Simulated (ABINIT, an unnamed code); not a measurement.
# A GW chain in ABINIT: Rb2SiF6 (Fm-3m)

Aim: the G0W0 gap of Rb2SiF6 (Fm-3m) on LDA, step by step.

Calculated with ABINIT 10.8.3; LDA and many-body steps on it, plane waves.

## 1. Set-up

Symmetry: Fm-3m, No. 225, cubic system. Conventional cell: a = 8.353 Å, b = 8.353 Å, c = 8.353 Å, α = 90.00°, β = 90.00°, γ = 90.00°. Nearest to Rb lie 12 F at 2.98 Å. Si has 6 F at 1.70 Å nearest. Nearest to F lie 1 Si at 1.70 Å and 4 Rb at 2.98 Å. Farther neighbours and most contacts between anions are not listed.

The cell and positions are those that the Materials Project relaxed with its own functionals (PBE, PBE+U or r2SCAN), kept fixed.

## 2. Ground state

This step: ABINIT 10.8.3; DFT, LDA, plane waves, norm-conserving pseudopotentials.

The ground-state density comes first.

Input file run.abi:

```
acell 3*1.0 Angstrom
rprim 
  -0.000000000000 4.176641685600 4.176641685600
  4.176641685600 -0.000000000000 4.176641685600
  4.176641685600 4.176641685600 -0.000000000000
ntypat 3
znucl 37 14 9
natom 9
typat 1 1 2 3 3 3 3 3 3
xred 
  0.750000000000 0.750000000000 0.750000000000
  0.250000000000 0.250000000000 0.250000000000
  0.000000000000 0.000000000000 0.000000000000
  0.796226170000 0.203773830000 0.796226170000
  0.203773830000 0.203773830000 0.796226170000
  0.796226170000 0.796226170000 0.203773830000
  0.203773830000 0.796226170000 0.203773830000
  0.203773830000 0.796226170000 0.796226170000
  0.796226170000 0.203773830000 0.203773830000
pp_dirpath "pseudos"
pseudos "Rb.upf, Si.upf, F.upf"
ecut 36
ngkpt 4 4 4
nshiftk 1
shiftk 0 0 0
kptopt 1
chksymbreak 0
nband 40
occopt 1
tolvrs 1e-10
nstep 60
prtwf 0
optforces 0
optstress 0
indata_prefix "in"
outdata_prefix "out"
tmpdata_prefix "tmp"
```

Run with:

```sh
$ OMP_NUM_THREADS=1 mpirun -n 4 abinit run.abi > log
```

Numbers of over 12 decimals in the logs are rounded to 6 here.

The program printed:

```text
.Version 10.8.3 of ABINIT. v10.8.2 released Aug 2026.

 Symmetries : space group Fm -3 m (#225); Bravais cF (face-center cubic)
================================================================================
 Values of the parameters that define the memory need of the present run
     intxc =       0    ionmov =       0      iscf =       7    lmnmax =       6
     lnmax =       6     mgfft =      64  mpssoang =       3    mqgrid =    3001
     natom =       9  nloc_mem =       1    nspden =       1   nspinor =       1
    nsppol =       1      nsym =      48    n1xccc =    2501    ntypat =       3
    occopt =       1   xclevel =       1
-    mband =          40        mffmem =           1         mkmem =           2
       mpw =       10197          nfft =      262144          nkpt =           8
================================================================================
  Rough estimation (10% accuracy) of disk space for files :
================================================================================

--------------------------------------------------------------------------------
------------- Echo of variables that govern the present computation ------------
--------------------------------------------------------------------------------
 -outvars: echo values of preprocessed input variables --------
            acell      1.8897261259E+00  1.8897261259E+00  1.8897261259E+00 Bohr

      chksymbreak           0
             ecut      3.60000000E+01 Hartree
-          fftalg         312

              ixc       -1012
              kpt      0.00000000E+00  0.00000000E+00  0.00000000E+00
                       2.50000000E-01  0.00000000E+00  0.00000000E+00
                       5.00000000E-01  0.00000000E+00  0.00000000E+00
                       2.50000000E-01  2.50000000E-01  0.00000000E+00
                       5.00000000E-01  2.50000000E-01  0.00000000E+00
                      -2.50000000E-01  2.50000000E-01  0.00000000E+00
                       5.00000000E-01  5.00000000E-01  0.00000000E+00
                      -2.50000000E-01  5.00000000E-01  2.50000000E-01
         kptrlatt        4    0    0      0    4    0      0    0    4
          kptrlen      4.46479039E+01
P           mkmem           2
            natom           9
            nband          40
            ngfft          64      64      64
             nkpt           8
            nstep          60
             nsym          48
           ntypat           3
              occ      2.000000  2.000000  2.000000  2.000000  2.000000  2.000000
                       2.000000  2.000000  2.000000  2.000000  2.000000  2.000000
                       2.000000  2.000000  2.000000  2.000000  2.000000  2.000000
                       2.000000  2.000000  2.000000  2.000000  2.000000  2.000000
                       2.000000  2.000000  2.000000  2.000000  2.000000  2.000000
                       2.000000  2.000000  0.000000  0.000000  0.000000  0.000000
                       0.000000  0.000000  0.000000  0.000000
        optforces           0
        optstress           0
            prtwf           0
            rprim     -0.0000000000E+00  4.1766416856E+00  4.1766416856E+00
                       4.1766416856E+00 -0.0000000000E+00  4.1766416856E+00
                       4.1766416856E+00  4.1766416856E+00 -0.0000000000E+00
          spgroup         225

           tolvrs      1.00000000E-10

             xred      7.5000000000E-01  7.5000000000E-01  7.5000000000E-01
                       2.5000000000E-01  2.5000000000E-01  2.5000000000E-01
[...]
znucl       37.00000   14.00000    9.00000

================================================================================

 chkinp: Checking input parameters for consistency.

================================================================================
== DATASET  1 ==================================================================
-   mpi_nproc: 4, omp_nthreads: 1 (-1 if OMP is not activated)

--- !DatasetInfo
iteration_state: {dtset: 1, }
dimensions: {natom: 9, nkpt: 8, mband: 40, nsppol: 1, nspinor: 1, nspden: 1, mpw: 10197, }
cutoff_energies: {ecut:  36.0, pawecutdg:  -1.0, }
electrons: {nelect:   6.40000000E+01, charge:   0.00000000E+00, occopt:   1.00000000E+00, tsmear:   1.00000000E-02, }

 Real(R)+Recip(G) space primitive vectors, cartesian coordinates (Bohr,Bohr^-1):
 R(1)=  0.0000000  7.8927089  7.8927089  G(1)= -0.0633496  0.0633496  0.0633496
 R(2)=  7.8927089  0.0000000  7.8927089  G(2)=  0.0633496 -0.0633496  0.0633496
 R(3)=  7.8927089  7.8927089  0.0000000  G(3)=  0.0633496  0.0633496 -0.0633496
 Unit cell volume ucvol=  9.8335030E+02 bohr^3
 Angles (23,13,12)=  6.00000000E+01  6.00000000E+01  6.00000000E+01 degrees

 getcut: wavevector=  0.0000  0.0000  0.0000  ngfft=  64  64  64
         ecut(hartree)=     36.000   => boxcut(ratio)=   2.12287

--- Pseudopotential description ------------------------------------------------
- Rb Generated using ONCVPSP code by D. R. Hamann
- 37.00000   9.00000  180309                  znucl, zion, pspdat
12 -1012 2 -1 2226                            pspcod,pspxc,lmax,lloc,mmax
     nproj     2     2     2
  pspatm : epsatm=   34.43095479
         --- l  ekb(1:nproj) -->
[...]
pspatm: atomic psp has been read  and splines computed

[...]
- F Generated using ONCVPSP code by D. R. Hamann
-  9.00000   7.00000  201202                  znucl, zion, pspdat
12 -1012 2 -1 824                             pspcod,pspxc,lmax,lloc,mmax
     nproj     2     2     1
  pspatm : epsatm=    4.94580260
         --- l  ekb(1:nproj) -->
[...]
2   -2.364936
 pspatm: atomic psp has been read  and splines computed

   6.73323294E+03                                ecore*ucvol(ha*bohr**3)
--------------------------------------------------------------------------------

_setup2: Arith. and geom. avg. npw (full set) are   10148.578   10148.556

================================================================================

--- !BeginCycle
iteration_state: {dtset: 1, }
solver: {iscf: 7, nstep: 60, nline: 4, wfoptalg: 0, }
tolerances: {tolvrs: 1.00E-10, }

     iter   Etot(hartree)      deltaE(h)  residm     vres2
 ETOT  1  -205.95731673439    -2.060E+02 3.266E-01 6.497E+02
 ETOT  2  -206.43044120648    -4.731E-01 8.741E-03 1.697E+02
 ETOT  3  -206.48716685809    -5.673E-02 5.882E-03 4.281E+01
 ETOT  4  -206.49312074831    -5.954E-03 1.653E-03 3.691E+00
 ETOT  5  -206.49386171103    -7.410E-04 1.548E-03 2.520E-01
 ETOT  6  -206.49391140011    -4.969E-05 5.580E-04 4.536E-02
 ETOT  7  -206.49391763532    -6.235E-06 7.856E-04 2.757E-03
 ETOT  8  -206.49391779142    -1.561E-07 3.986E-04 1.828E-04
 ETOT  9  -206.49391781046    -1.904E-08 5.388E-04 9.299E-06
 ETOT 10  -206.49391781168    -1.217E-09 2.513E-04 1.804E-08
 ETOT 11  -206.49391781170    -2.262E-11 3.295E-04 5.452E-09
 ETOT 12  -206.49391781170     3.894E-12 1.489E-04 1.767E-10
 ETOT 13  -206.49391781171    -1.427E-11 1.905E-04 2.510E-12

 At SCF step   13       vres2   =  2.51E-12 < tolvrs=  1.00E-10 =>converged.

--- !ResultsGS
iteration_state: {dtset: 1, }
comment   : Summary of ground state results
lattice_vectors:
- [ -0.0000000,   7.8927089,   7.8927089, ]
- [  7.8927089,  -0.0000000,   7.8927089, ]
- [  7.8927089,   7.8927089,  -0.0000000, ]
lattice_lengths: [  11.16198,   11.16198,   11.16198, ]
lattice_angles: [ 60.000,  60.000,  60.000, ] # degrees, (23, 13, 12)
lattice_volume:   9.8335030E+02
convergence: {deltae: -1.427E-11, res2:  2.510E-12, residm:  1.905E-04, diffor:  0.000E+00, }
etotal    :  -2.06493918E+02
entropy   :   0.00000000E+00
fermie    :  -8.27852984E-02
cartesian_stress_tensor: null
pressure_GPa: null
xred      :
- [  7.5000E-01,   7.5000E-01,   7.5000E-01, Rb]
- [  2.5000E-01,   2.5000E-01,   2.5000E-01, Rb]
- [  0.0000E+00,   0.0000E+00,   0.0000E+00, Si]
- [  7.9623E-01,   2.0377E-01,   7.9623E-01,  F]
- [  2.0377E-01,   2.0377E-01,   7.9623E-01,  F]
- [  7.9623E-01,   7.9623E-01,   2.0377E-01,  F]
- [  2.0377E-01,   7.9623E-01,   2.0377E-01,  F]
- [  2.0377E-01,   7.9623E-01,   7.9623E-01,  F]
- [  7.9623E-01,   2.0377E-01,   2.0377E-01,  F]
cartesian_forces: null
force_length_stats: {min: null, max: null, mean: null, }

 Integrated electronic density in atomic spheres:
 ------------------------------------------------
 Atom  Sphere_radius  Integrated_density
[...]
================================================================================

 ----iterations are completed or convergence reached----

 Mean square residual over all n,k,spin=   20.604E-07; max=  19.048E-05
 reduced coordinates (array xred) for    9 atoms
[...]
0.203773830000      0.203773830000      0.796226170000
       0.796226170000      0.796226170000      0.203773830000
       0.203773830000      0.796226170000      0.203773830000
       0.203773830000      0.796226170000      0.796226170000
       0.796226170000      0.203773830000      0.203773830000
 rms dE/dt=  0.0000E+00; max dE/dt=  0.0000E+00; dE/dt below (all hartree)
    1       0.000000000000      0.000000000000      0.000000000000
    2       0.000000000000      0.000000000000      0.000000000000
    3       0.000000000000      0.000000000000      0.000000000000
    4       0.000000000000      0.000000000000      0.000000000000
    5       0.000000000000      0.000000000000      0.000000000000
    6       0.000000000000      0.000000000000      0.000000000000
    7       0.000000000000      0.000000000000      0.000000000000
    8       0.000000000000      0.000000000000      0.000000000000
    9       0.000000000000      0.000000000000      0.000000000000

 cartesian coordinates (angstrom) at end:
[...]
5      4.176642     4.176642     1.702181
    6      4.176642     4.176642     6.651103
    7      4.176642     1.702181     4.176642
    8      6.651103     4.176642     4.176642
    9      1.702181     4.176642     4.176642
 length scales=  1.889726125908  1.889726125908  1.889726125908 bohr
              =  1.000000000000  1.000000000000  1.000000000000 angstroms
 prteigrs : about to open file out_EIG
 Fermi (or HOMO) energy (hartree) =  -0.08279   Average Vxc (hartree)=  -0.34615
 Eigenvalues (hartree) for nkpt=   8  k points:
 kpt#   1, nband= 40, wtk=  0.01563, kpt=  0.0000  0.0000  0.0000 (reduced coord)
  -0.89677   -0.88825   -0.85958   -0.81845   -0.81845   -0.81845   -0.79786   -0.79786
  -0.32158   -0.32158   -0.32158   -0.30899   -0.30899   -0.30899   -0.29844   -0.21518
  -0.21518   -0.21518   -0.16165   -0.16165   -0.16165   -0.14632   -0.14632   -0.11453
  -0.11453   -0.11453   -0.10743   -0.10743   -0.10743   -0.08279   -0.08279   -0.08279
   0.17993    0.27512    0.27512    0.30369    0.30369    0.30369    0.36444    0.38354
 prteigrs : prtvol=0 or 1, do not print more k-points.

--- !EnergyTerms
iteration_state     : {dtset: 1, }
comment             : Components of total free energy in Hartree
kinetic             :  1.13637614463377E+02
hartree             :  6.86853459861401E+01
xc                  : -4.83076306090412E+01
Ewald energy        : -1.23128538312923E+02
psp_core            :  6.84723740573062E+00
local_psp           : -2.05966122166170E+02
non_local_psp       : -1.82618245788239E+01
total_energy        : -2.06493917811711E+02
total_energy_eV     : -5.61898575502033E+03
band_energy         : -2.25294459632728E+01

== END DATASET(S) ==============================================================
================================================================================

 -outvars: echo values of variables after computation  --------
           etotal     -2.0649391781E+02
            nband          40
             nkpt           8
          spgroup         225
 [... the other variables as echoed above ...]

 Calculation completed.
```

Wall time 89 s (4 MPI ranks of Intel Xeon Platinum 8259CL at 2.50GHz (Skylake/Cascade Lake), shared host); peak memory 0.58 GiB; 5.8 min of CPU time.

This step gave:

```
total energy               : -5618.9858 eV
gap                        : 7.149 eV
k of the valence top       : 0, 0, 0
k of the conduction bottom : 0, 0, 0
least direct gap           : 7.149 eV
```

The gap is direct, at Γ.

[end of part 1 of 3]

[Paths, hosts, dates, memory and timing lines, banners, echoed tables and standing remarks are left out of the program output.]

[Logs are printed without paths, hosts, clocks, repeated set-up lines and the standing remarks that a program may print on its own settings, such as how far it seeks lower states.]

[Runs of the session that timed out or met a known fault of the program may be left out.]

[Hosts, paths, dates, database ids (printed as entryN), source tags and the programs' standing remarks are cut or masked in the printed files.]

[G0W0 gaps are taken among the corrected bands and points alone; a level outside them can change the order at an edge.]

[Where the unnamed code stands beside ABINIT at settings called matched, ABINIT's density can come from a denser mesh and the files from another edition; pairs whose starting gaps differed by over 0.03 eV were left out, so agreement reads better than it is.]
